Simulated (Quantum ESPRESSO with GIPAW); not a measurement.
# 31P and 17O NMR of YPO4 (Xenotime-(Y)), calculated

Wanted: NMR shieldings for each site of YPO4 (Xenotime-(Y)).

Main program and level: Quantum ESPRESSO with GIPAW 8.0dev (patched build); DFT, PBEsol, plane-wave PAW (pslibrary 1.0.0 recipes), scalar-relativistic, GIPAW; a patched development version of the program.

### 1. Set-up

Symmetry: I4_1/amd, No. 141, tetragonal system. Conventional cell: a = 6.895 Å, b = 6.895 Å, c = 6.028 Å, α = 90.00°, β = 90.00°, γ = 90.00°. Nearest to Y lie 8 O at 2.30 to 2.37 Å. P has 4 O at 1.55 Å nearest. O has 1 P at 1.55 Å and 2 Y at 2.30 to 2.37 Å nearest. Farther neighbours and most contacts between anions are not listed.

The cell is an entry of the Crystallography Open Database; it need not be the form that is stable at ambient conditions.

This structure had its atoms relaxed beforehand (DFT, PBEsol, plane-wave PAW (pslibrary 1.0.0 recipes), Quantum ESPRESSO with GIPAW), starting from the database entry, since shieldings follow bond lengths closely.

### 2. Self-consistent run

GIPAW is a response on top of the ground state, so the wavefunctions come first. Their errors pass straight into the induced current, hence the tight threshold. No empty states are asked for: the response is solved without them. The mesh has a spacing of 0.47 Å⁻¹ at most. The PAW files were made with ld1.x from the pslibrary 1.0.0 recipes, with GIPAW reconstruction switched on.

File scf.in:

```
&control
  calculation = 'scf'
  prefix = 'x'
  outdir = './tmp/'
  pseudo_dir = './'
/
&system
  ibrav = 0
  nat = 12
  ntyp = 3
  ecutwfc = 55
  ecutrho = 330
  nbnd = 40
/
&electrons
  conv_thr = 1.0d-10
  mixing_beta = 0.7
  electron_maxstep = 100
/
ATOMIC_SPECIES
  Y 88.906 Y.pbesol-spn-kjpaw_psl.1.0.0-gipaw.UPF
  P 30.974 P.pbesol-n-kjpaw_psl.1.0.0-gipaw.UPF
  O 15.999 O.pbesol-n-kjpaw_psl.1.0.0-gipaw.UPF
CELL_PARAMETERS angstrom
  -3.44735000 3.44735000 3.01380000
  3.44735000 -3.44735000 3.01380000
  3.44735000 3.44735000 -3.01380000
ATOMIC_POSITIONS crystal
  Y -0.00000000 -0.00000000 -0.00000000
  Y 0.75000000 0.25000000 0.50000000
  P 0.25000000 0.75000000 0.50000000
  P 0.50000000 0.50000000 -0.00000000
  O 0.66124298 0.48563664 0.82439365
  O 0.23563664 0.91124298 0.32439365
  O 0.66124298 0.83684933 0.17560635
  O 0.58684933 0.91124298 0.67560635
  O 0.08875702 0.41315067 0.32439365
  O 0.51436336 0.33875702 0.17560635
  O 0.08875702 0.76436336 0.67560635
  O 0.16315067 0.33875702 0.82439365
K_POINTS automatic
  3 3 3 0 0 0
```

Command:

```
$ mpirun -np 4 pw.x -nk 4 -in scf.in > scf.out
```

What it wrote:

```text
using ibrav=0 with symmetry is DISCOURAGED, use correct ibrav instead

     bravais-lattice index     =            0
     lattice parameter (alat)  =      10.8312  a.u.
     unit-cell volume          =     966.8114 (a.u.)^3
     number of atoms/cell      =           12
     number of atomic types    =            3
     number of electrons       =        80.00
     number of Kohn-Sham states=           40
     kinetic-energy cutoff     =      55.0000  Ry
     charge density cutoff     =     330.0000  Ry
     scf convergence threshold =      1.0E-10
     mixing beta               =       0.7000
     number of iterations used =            8  plain     mixing
     Exchange-correlation= SLA-PW-PSX-PSC
                           (   1   4  10   8   0   0   0)
[...]
Y                11.00    88.90600     Y ( 1.00)
     P                 5.00    30.97400     P ( 1.00)
     O                 6.00    15.99900     O ( 1.00)

     16 Sym. Ops., with inversion, found ( 8 have fractional translation)
[...]
number of k points=     6
[...]
Dense  grid:    97913 G-vectors     FFT dimensions: (  64,  64,  64)

     Smooth grid:    53251 G-vectors     FFT dimensions: (  60,  60,  54)

     Check: negative core charge=   -0.000004

     Initial potential from superposition of free atoms

     starting charge      79.9921, renormalised to      80.0000
     Starting wfcs are   66 randomized atomic wfcs

     Self-consistent Calculation

     iteration #  1     ecut=    55.00 Ry     beta= 0.70
     Davidson diagonalization with overlap
     ethr =  1.00E-02,  avg # of iterations =  2.0

     total energy              =    -994.27321384 Ry
     estimated scf accuracy    <       3.64557404 Ry

     iteration #  2     ecut=    55.00 Ry     beta= 0.70
     Davidson diagonalization with overlap
     ethr =  4.56E-03,  avg # of iterations =  6.5

     total energy              =    -996.38188928 Ry
     estimated scf accuracy    <       2.66212516 Ry

     iteration #  3     ecut=    55.00 Ry     beta= 0.70
     Davidson diagonalization with overlap
     ethr =  3.33E-03,  avg # of iterations =  2.0

     total energy              =    -996.20684081 Ry
     estimated scf accuracy    <       0.62976865 Ry

[...]
total energy              =    -996.76976146 Ry
[...]
iteration # 28     ecut=    55.00 Ry     beta= 0.70
     Davidson diagonalization with overlap
     ethr =  4.22E-13,  avg # of iterations = 10.7

     total energy              =    -996.76976146 Ry
     estimated scf accuracy    <          1.2E-09 Ry

     iteration # 29     ecut=    55.00 Ry     beta= 0.70
     Davidson diagonalization with overlap
     ethr =  4.22E-13,  avg # of iterations =  8.0

     End of self-consistent calculation
     [one-electron energies left out]

!    total energy              =    -996.76976146 Ry
     total all-electron energy =    -16101.428217 Ry
     estimated scf accuracy    <          9.7E-11 Ry

     The total energy is the sum of the following terms:
     one-electron contribution =    -110.56870229 Ry
     hartree contribution      =     104.53159170 Ry
     xc contribution           =    -104.50081335 Ry
     ewald contribution        =    -337.03400798 Ry
     one-center paw contrib.   =    -549.19782954 Ry

     convergence has been achieved in  29 iterations
[...]
JOB DONE.
```

Run time: 93 s. Hardware: 4 MPI ranks of Arm Neoverse V1, shared host; peak memory 0.87 GiB; 6.2 min of CPU time.

It converged in 29 cycles to an estimated accuracy of 1e-10 Ry, on 6 irreducible k-points.

### 3. GIPAW: job nmr

A uniform field breaks periodicity, so gipaw.x applies it as a wave of small q and takes the limit. It solves for the first-order states, builds the induced current and gets the field at each nucleus by Biot–Savart; the PAW spheres add what the smooth waves miss near the nuclei. pawproj makes the reconstruction use the PAW data sets' own projectors.

File nmr.in:

```
&inputgipaw
  job = 'nmr'
  prefix = 'x'
  tmp_dir = './tmp/'
  restart_mode = 'from_scratch'
  verbosity = 'low'
  q_gipaw = 0.01
  spline_ps = .true.
  conv_threshold = 1.0d-11
  use_nmr_macroscopic_shape = .false.
  pawproj(1) = .true.
  pawproj(2) = .true.
  pawproj(3) = .true.
/
```

Command:

```
$ mpirun -np 4 gipaw.x -in nmr.in > nmr.out
```

What it wrote:

```text
[banner, memory and clock lines left out]
[a note of our patched build left out]

     Parallelizing q-star over 1 images

     IMPORTANT: XC functional enforced from input :
     Exchange-correlation= PBESOL
                           (   1   4  10   8   0   0   0)
     Any further DFT definition will be discarded
     Please, verify this is what you really want

     Check: negative core charge=   -0.000004
[...]
projs nearly linearly dependent: l=0  n1,n2= 1, 2  s=  0.99281050
[...]
alpha_pv=     79.4076 eV

     spline_ps is .false., expect some extrapolation errors

     q-space interpolation up to    66.00 Rydberg

     GIPAW job: nmr
     NMR macroscopic correction: no
[...]
Computing the magnetic susceptibility     isolve=0    ethr=  0.1000E-10
     Starting from scratch
     k-point #    1 of     6      pool #  1    cpu time:       1.7
[...]
End of magnetic susceptibility calculation

     f-sum rule (1st term):
           -80.0701         -0.0000         -0.0000
            -0.0000        -80.0701         -0.0000
            -0.0000         -0.0000        -80.0938

     f-sum rule (2nd term):
            -1.5379         -0.0000          0.0000
            -0.0000         -1.5379          0.0000
             0.0000          0.0000         -1.5132

     f-sum rule (should be   -81.5972):
           -81.6080         -0.0000         -0.0000
            -0.0000        -81.6080         -0.0000
            -0.0000         -0.0000        -81.6070

[... susceptibilities left out ...]
     Contributions to the NMR chemical shifts: -------------------------------

     Macroscopic shape contribution in ppm:                    0.00
             0.0000          0.0000          0.0000
             0.0000          0.0000          0.0000
             0.0000          0.0000          0.0000

     Core contribution in ppm:

     Atom  1  Y   pos: (  0.000000  0.000000  0.000000)  core sigma:        3553.05
     Atom  2  Y   pos: (  0.000000  0.601462  0.262910)  core sigma:        3553.05
     Atom  3  P   pos: (  0.601462  0.000000  0.262910)  core sigma:         907.87
     Atom  4  P   pos: (  0.000000  0.000000  0.525820)  core sigma:         907.87
     Atom  5  O   pos: (  0.390221  0.601462  0.169570)  core sigma:         270.50
     Atom  6  O   pos: (  0.601462 -0.211241  0.432480)  core sigma:         270.50
     Atom  7  O   pos: (  0.211241  0.000000  0.695390)  core sigma:         270.50
     Atom  8  O   pos: (  0.601462  0.211241  0.432480)  core sigma:         270.50
     Atom  9  O   pos: (  0.390221  0.000000  0.093340)  core sigma:         270.50
     Atom 10  O   pos: (  0.000000  0.211241  0.356251)  core sigma:         270.50
     Atom 11  O   pos: (  0.812703  0.000000  0.093340)  core sigma:         270.50
     Atom 12  O   pos: (  0.601462  0.390221 -0.169570)  core sigma:         270.50

     Bare contribution in ppm:

     Atom  1  Y   pos: (  0.000000  0.000000  0.000000)  bare sigma:          75.52
[...]
Atom  2  Y   pos: (  0.000000  0.601462  0.262910)  bare sigma:          75.52
[...]
Atom  3  P   pos: (  0.601462  0.000000  0.262910)  bare sigma:         -42.78
[...]
Atom  4  P   pos: (  0.000000  0.000000  0.525820)  bare sigma:         -42.78
[...]
Atom  5  O   pos: (  0.390221  0.601462  0.169570)  bare sigma:          22.22
[...]
Atom  6  O   pos: (  0.601462 -0.211241  0.432480)  bare sigma:          22.22
[...]
Atom  7  O   pos: (  0.211241  0.000000  0.695390)  bare sigma:          22.22
[...]
Atom  8  O   pos: (  0.601462  0.211241  0.432480)  bare sigma:          22.22
[...]
Atom  9  O   pos: (  0.390221  0.000000  0.093340)  bare sigma:          22.22
[...]
Atom 10  O   pos: (  0.000000  0.211241  0.356251)  bare sigma:          22.22
[...]
Atom 11  O   pos: (  0.812703  0.000000  0.093340)  bare sigma:          22.22
[...]
Atom 12  O   pos: (  0.601462  0.390221 -0.169570)  bare sigma:          22.22
[...]
Diamagnetic contribution in ppm:

     Atom  1  Y   pos: (  0.000000  0.000000  0.000000)  dia sigma:         -28.27
[...]
Atom  2  Y   pos: (  0.000000  0.601462  0.262910)  dia sigma:         -28.27
[...]
Atom  3  P   pos: (  0.601462  0.000000  0.262910)  dia sigma:          -2.02
[...]
Atom  4  P   pos: (  0.000000  0.000000  0.525820)  dia sigma:          -2.02
[...]
Atom  5  O   pos: (  0.390221  0.601462  0.169570)  dia sigma:          17.91
[...]
Atom  6  O   pos: (  0.601462 -0.211241  0.432480)  dia sigma:          17.91
[...]
Atom  7  O   pos: (  0.211241  0.000000  0.695390)  dia sigma:          17.91
[...]
Atom  8  O   pos: (  0.601462  0.211241  0.432480)  dia sigma:          17.91
[...]
Atom  9  O   pos: (  0.390221  0.000000  0.093340)  dia sigma:          17.91
[...]
Atom 11  O   pos: (  0.812703  0.000000  0.093340)  dia sigma:          17.91
[...]
Atom 12  O   pos: (  0.601462  0.390221 -0.169570)  dia sigma:          17.91
[...]
Paramagnetic contribution in ppm:

     Atom  1  Y   pos: (  0.000000  0.000000  0.000000)  para sigma:       -1951.90
[...]
Atom  2  Y   pos: (  0.000000  0.601462  0.262910)  para sigma:       -1951.90
[...]
Atom  3  P   pos: (  0.601462  0.000000  0.262910)  para sigma:        -599.08
[...]
Atom  4  P   pos: (  0.000000  0.000000  0.525820)  para sigma:        -599.08
[...]
Atom  5  O   pos: (  0.390221  0.601462  0.169570)  para sigma:         -14.24
[...]
Atom  6  O   pos: (  0.601462 -0.211241  0.432480)  para sigma:         -14.24
[...]
Atom  7  O   pos: (  0.211241  0.000000  0.695390)  para sigma:         -14.24
[...]
Atom  8  O   pos: (  0.601462  0.211241  0.432480)  para sigma:         -14.24
[...]
Atom  9  O   pos: (  0.390221  0.000000  0.093340)  para sigma:         -14.24
[...]
Atom 10  O   pos: (  0.000000  0.211241  0.356251)  para sigma:         -14.24
[...]
Atom 11  O   pos: (  0.812703  0.000000  0.093340)  para sigma:         -14.24
[...]
Atom 12  O   pos: (  0.601462  0.390221 -0.169570)  para sigma:         -14.24
[...]
Paramagnetic US occ-occ contribution in ppm:

     Atom  1  Y   pos: (  0.000000  0.000000  0.000000)  para_oo sigma:          -5.45
[...]
Atom  2  Y   pos: (  0.000000  0.601462  0.262910)  para_oo sigma:          -5.45
[...]
Atom  3  P   pos: (  0.601462  0.000000  0.262910)  para_oo sigma:          -4.33
[...]
Atom  4  P   pos: (  0.000000  0.000000  0.525820)  para_oo sigma:          -4.33
[...]
Atom  5  O   pos: (  0.390221  0.601462  0.169570)  para_oo sigma:          -2.70
[...]
Atom  6  O   pos: (  0.601462 -0.211241  0.432480)  para_oo sigma:          -2.70
[...]
Atom  7  O   pos: (  0.211241  0.000000  0.695390)  para_oo sigma:          -2.70
[...]
Atom  8  O   pos: (  0.601462  0.211241  0.432480)  para_oo sigma:          -2.70
[...]
Atom  9  O   pos: (  0.390221  0.000000  0.093340)  para_oo sigma:          -2.70
[...]
Atom 10  O   pos: (  0.000000  0.211241  0.356251)  para_oo sigma:          -2.70
[...]
Atom 11  O   pos: (  0.812703  0.000000  0.093340)  para_oo sigma:          -2.70
[...]
Atom 12  O   pos: (  0.601462  0.390221 -0.169570)  para_oo sigma:          -2.70
[...]
Paramagnetic US L_R Q_R contribution in ppm:

     Atom  1  Y   pos: (  0.000000  0.000000  0.000000)  para_lq sigma:         940.23
[...]
Atom  2  Y   pos: (  0.000000  0.601462  0.262910)  para_lq sigma:         940.23
[...]
Atom  3  P   pos: (  0.601462  0.000000  0.262910)  para_lq sigma:          22.89
[...]
Atom  4  P   pos: (  0.000000  0.000000  0.525820)  para_lq sigma:          22.89
[...]
Atom  5  O   pos: (  0.390221  0.601462  0.169570)  para_lq sigma:        -206.32
[...]
Atom  6  O   pos: (  0.601462 -0.211241  0.432480)  para_lq sigma:        -206.32
[...]
Atom  7  O   pos: (  0.211241  0.000000  0.695390)  para_lq sigma:        -206.32
[...]
Atom  8  O   pos: (  0.601462  0.211241  0.432480)  para_lq sigma:        -206.32
[...]
Atom  9  O   pos: (  0.390221  0.000000  0.093340)  para_lq sigma:        -206.32
[...]
Atom 10  O   pos: (  0.000000  0.211241  0.356251)  para_lq sigma:        -206.32
[...]
Atom 11  O   pos: (  0.812703  0.000000  0.093340)  para_lq sigma:        -206.32
[...]
Atom 12  O   pos: (  0.601462  0.390221 -0.169570)  para_lq sigma:        -206.32
[...]
Total NMR chemical shifts in ppm: ---------------------------------------
     (adopting the Simpson convention for anisotropy and asymmetry)-----------

     Atom  1  Y   pos: (  0.000000  0.000000  0.000000)  Total sigma:        2583.19
          2599.2115         -0.0000         -0.0000
             0.0000       2599.2115         -0.0000
            -0.0000         -0.0000       2551.1446

     Y       1    anisotropy:    -48.07    eta:    0.0000
[...]
Atom  2  Y   pos: (  0.000000  0.601462  0.262910)  Total sigma:        2583.19
[... its tensor is left out ...]
     Atom  3  P   pos: (  0.601462  0.000000  0.262910)  Total sigma:         282.55
           287.3236          0.0000         -0.0000
             0.0000        287.3236          0.0000
             0.0000          0.0000        273.0079

     P       3    anisotropy:    -14.32    eta:    0.0000
[...]
Atom  4  P   pos: (  0.000000  0.000000  0.525820)  Total sigma:         282.55
[... its tensor is left out ...]
     Atom  5  O   pos: (  0.390221  0.601462  0.169570)  Total sigma:          87.37
           115.2019          0.0000        -33.9542
             0.0000         88.3795         -0.0000
            -5.9709          0.0000         58.5365

     O       5    anisotropy:    -52.74    eta:    0.9427
[...]
Atom  6  O   pos: (  0.601462 -0.211241  0.432480)  Total sigma:          87.37
[... its tensor is left out ...]
     Atom  7  O   pos: (  0.211241  0.000000  0.695390)  Total sigma:          87.37
[... its tensor is left out ...]
     Atom  8  O   pos: (  0.601462  0.211241  0.432480)  Total sigma:          87.37
[... its tensor is left out ...]
     Atom  9  O   pos: (  0.390221  0.000000  0.093340)  Total sigma:          87.37
[... its tensor is left out ...]
     Atom 10  O   pos: (  0.000000  0.211241  0.356251)  Total sigma:          87.37
[... its tensor is left out ...]
     Atom 11  O   pos: (  0.812703  0.000000  0.093340)  Total sigma:          87.37
[... its tensor is left out ...]
     Atom 12  O   pos: (  0.601462  0.390221 -0.169570)  Total sigma:          87.37
[... its tensor is left out ...]
```

Elapsed: 7.3 min, on 4 MPI ranks; peak memory 0.54 GiB; 29 min of CPU time.

The f-sum rule is met to 0.011 of 81.6 (0.01 %). Converged shieldings require that this miss be small, but a small miss does not prove them.

From the symmetric part of each tensor, with principal values σ11 ≤ σ22 ≤ σ33: σ_iso is their mean, the span is σ33 − σ11 and the skew 3(σ_iso − σ22)/span. (gipaw.x prints an anisotropy in another convention.)

```csv
site,atom no.,atoms in cell,σ_iso (ppm),span (ppm),skew
Y,1,2,2583.2,48.1,-1.00
P,3,2,282.6,14.3,-1.00
O,5,8,87.4,69.3,-0.04
```

The macroscopic shape term is switched off. For a spherical sample the valence susceptibility of this run would add about 9 ppm to every site, a rough estimate, since the susceptibility converges slowly and lacks part of the PAW terms. Differences within the crystal don't depend on it, but shieldings of different compounds can't be compared to better than a few ppm without it.

An axis of order three or more runs through Y and P, so two principal values coincide and the skew is ±1. In this run the largest span is that of O (site symmetry m), with principal values 52.2, 88.4 and 121.5 ppm.

17O also has a quadrupolar coupling here. It is not given: on PAW files the efg job of this gipaw.x leaves out the augmentation charge of neighbouring atoms and can miss by tens of per cent.

### 4. From shieldings to shifts

Spectra are read against a reference compound, and shifts rise as shieldings fall. A slope other than one corrects for the functional's tendency to overstate or understate differences of shielding.

Shifts follow from reference lines fitted to measured solids with this functional and these files. 31P: δ = (270.1 − σ) / 1.143, zero at H3PO4 85%, fitted to 5 measured values, from AlPO4, BPO4, CsH2PO4, Li3PO4 and NH4H2PO4, with a scatter of 0.84 ppm r.m.s., on σ without the shape term. Kinds of site that fitted badly were split off after the misses were seen, so the scatter is that of the points kept.

Covalently bonded atoms count as neighbours within 1.18 times the sum of their radii. Otherwise a cation's neighbours lie within 1.2 times its shortest bond (1.3 for large cations, each anion's radius taken off where they differ), and an anion's are the cations that count it.

```csv
site,atom no.,atoms in cell,surroundings,bonds (Å),δ_iso (ppm)
Y,1,2,YO8,2.30 to 2.37,-
P,3,2,"PO4, Q0",1.553,-10.9
O,5,8,non-bridging on P; 3 neighbours,1.55 to 2.37,-
```

Simulated spectrum, 31P MAS at 8 kHz, 18.8 T (324.3 MHz), lines broadened by 1.2 ppm; rigid lattice, with dipolar and J couplings left out: a single narrow line at -10.9 ppm.

### 5. Other settings and structures

Each row names what was changed: another mesh tests the sampling of the zone; another cutoff tests the basis.

Changes of σ_iso (ppm) against the run above (PBEsol, cutoffs 55 and 330 Ry, mesh 3×3×3, 35 min). Times are CPU times of pw.x and gipaw.x together, on 4 MPI ranks of Arm Neoverse V1, shared host; on a shared host they are rough. A run is marked as doubtful where the f-sum miss passes 0.015 electrons, or that much for each three atoms in larger cells (with Tl, Pb, Hg, Bi or Sn a third of that, or a mesh spacing over 0.26 Å⁻¹), or where the susceptibility is unphysically large.

```csv
run,CPU time,f-sum miss,Y,P,O
mesh 4×4×4,78 min,0.0043,+0.7,+0.1,+0.4
cutoffs 35 and 330 Ry (marked),17 min,0.23,-9.7,+0.7,+4.4
```

The largest move is -9.7 ppm, on Y, from cutoffs 35 and 330 Ry.

### 6. What came out

| Property | Result |
| --- | --- |
| 31P shift | -10.9 ppm |
| 17O shielding without shape term | 87.4 ppm |
| 89Y shielding without shape term | 2583.2 ppm |

What this shows: 31P has one site (PO4, Q0), with isotropic shift -10.9 ppm. Going to mesh 4×4×4 changes no isotropic shielding by more than 0.75 ppm, so the main run is converged in that respect. A higher cutoff was not carried through on these files. The scalar-relativistic files are used with non-relativistic response operators, which weighs most on the heavy atoms' own shieldings. This build of gipaw.x prints that it is not audited and that its numbers are no references by themselves. It also reports spline_ps as false although the input sets it; why was not traced.

[Banner, clock, file and message-heading lines were taken out of the pw.x and gipaw.x logs.]

[Logs are printed without paths, hosts, clocks, repeated set-up lines and the standing remarks that a program may print on its own settings, such as how far it seeks lower states.]

[Hosts, paths, dates, database ids (printed as entryN), source tags and the programs' standing remarks are cut or masked in the printed files.]

[Where no reference line passes its bar on scatter, no shift is given, so a measured shift of this compound may stand uncompared.]
